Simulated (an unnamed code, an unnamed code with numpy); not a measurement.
# BAs: Seebeck coefficient, 300 K against p-type doping, fitted and tested on a withheld row

System: BAs, 1 B and 1 As in the cell, space group F-43m. Cell as run: a = 3.378, b = 3.378, c = 3.378 Å, angles 60.0, 60.0, 60.0°, 2 atoms. From the study “Band extrema and thermoelectric coefficients of BAs”.

Method: DFT LDA, scalar-relativistic, plane waves, PAW (unnamed code). Settings shared by all rows: cutoff 420 eV, Gaussian occupations. The valence top is 3-fold degenerate, so holes have several branches whose masses depend on direction. Spin–orbit coupling, left out here, would split a branch off, which lowers the hole density of states and the p-type Seebeck coefficient. At 300 K and 1e18 cm⁻³ the holes give a Lorenz number of 2.43e-8 V²/K², against 1.86e-8 for one parabolic band: non-parabolic or further bands raise it, and so does an edge that the interpolation resolves poorly, so the value is rough. Semilocal functionals usually give gaps that are too small, and light masses that are too light along with them. Spin–orbit coupling is left out, which can shift and split bands of the heavier elements.

Boltzmann transport in rigid bands with a constant relaxation time, without phonon drag. Mean of the diagonal.

Computed values, one withheld:

```
p-type doping (cm⁻³)  Seebeck coefficient, 300 K (μV/K)
            1.000e17                              675.3
            1.000e18                              477.5
            3.000e18                                  ?
            1.000e19                              285.2
            1.000e20                              140.0
            3.000e20                               77.0
            1.000e21                               28.9
```

**Question.** Fit the rows given and predict the Seebeck coefficient, 300 K at p-type doping = 3.000e18 cm⁻³.

**Law.** For a non-degenerate semiconductor the Seebeck coefficient moves by (k/e) ln 10 = 198 μV/K for each decade of carriers, a straight line in log10 n. Only rows with |S| over 200 μV/K (a picked bound, near the onset of degeneracy) and past any maximum of |S| are used. In symbols, S = c0 + c1 log10 n, with Seebeck coefficient, 300 K in μV/K.

**Fit.** Least squares on 3 rows: the means are 18 for log10 n and 479.333 for the value; the sums about the means are Sxx = 2 and Sxy = -390.1. So c1 = Sxy/Sxx = -195.05 and c0 = 479.333 − c1 × 18 = 3990.23.

```
p-type doping (cm⁻³)  log10 n  computed     fit  computed − fit
            1.000e17       17     675.3  674.38            0.92
            1.000e18       18     477.5  479.33           -1.83
            1.000e19       19     285.2  284.28            0.92
```

The slope is -195 μV/K a decade, 98 % of the non-degenerate 198.

**Prediction.** At p-type doping = 3.000e18 cm⁻³, log10 n = 18.477, so the law predicts 386.29 μV/K. The computed value is 384.1 μV/K, 2.19 below the prediction (0.6 % of it). The row lies between fitted rows, so this is an interpolation.

Wall times in the study that this comes from, which may hold more runs than are used here (unnamed code, LDA, BAs, 2 atoms, cutoff 420 eV), all on 8 threads of Intel Xeon at 2.70GHz, shared host:

| run | k-mesh | dense mesh | runs | wall time |
| --- | --- | --- | --- | --- |
| SCF | 6×6×6 | – | 1 | 0.57 s |
| SCF | 10×10×10 | – | 1 | 0.83 s |
| SCF, dense-mesh levels and bands, from a saved state | 10×10×10 | 18×18×18 | 1 | 1.4 s |
| SCF and states at listed k-points, from a saved state | 10×10×10 | – | 3 | 0.83 to 1 s each |

[Launcher and loader lines and one remark on files are left out of these logs.]

[Logs are printed without paths, hosts, clocks, repeated set-up lines and the standing remarks that a program may print on its own settings, such as how far it seeks lower states.]

[Hosts, paths, dates, database ids (printed as entryN), source tags and the programs' standing remarks are cut or masked in the printed files.]
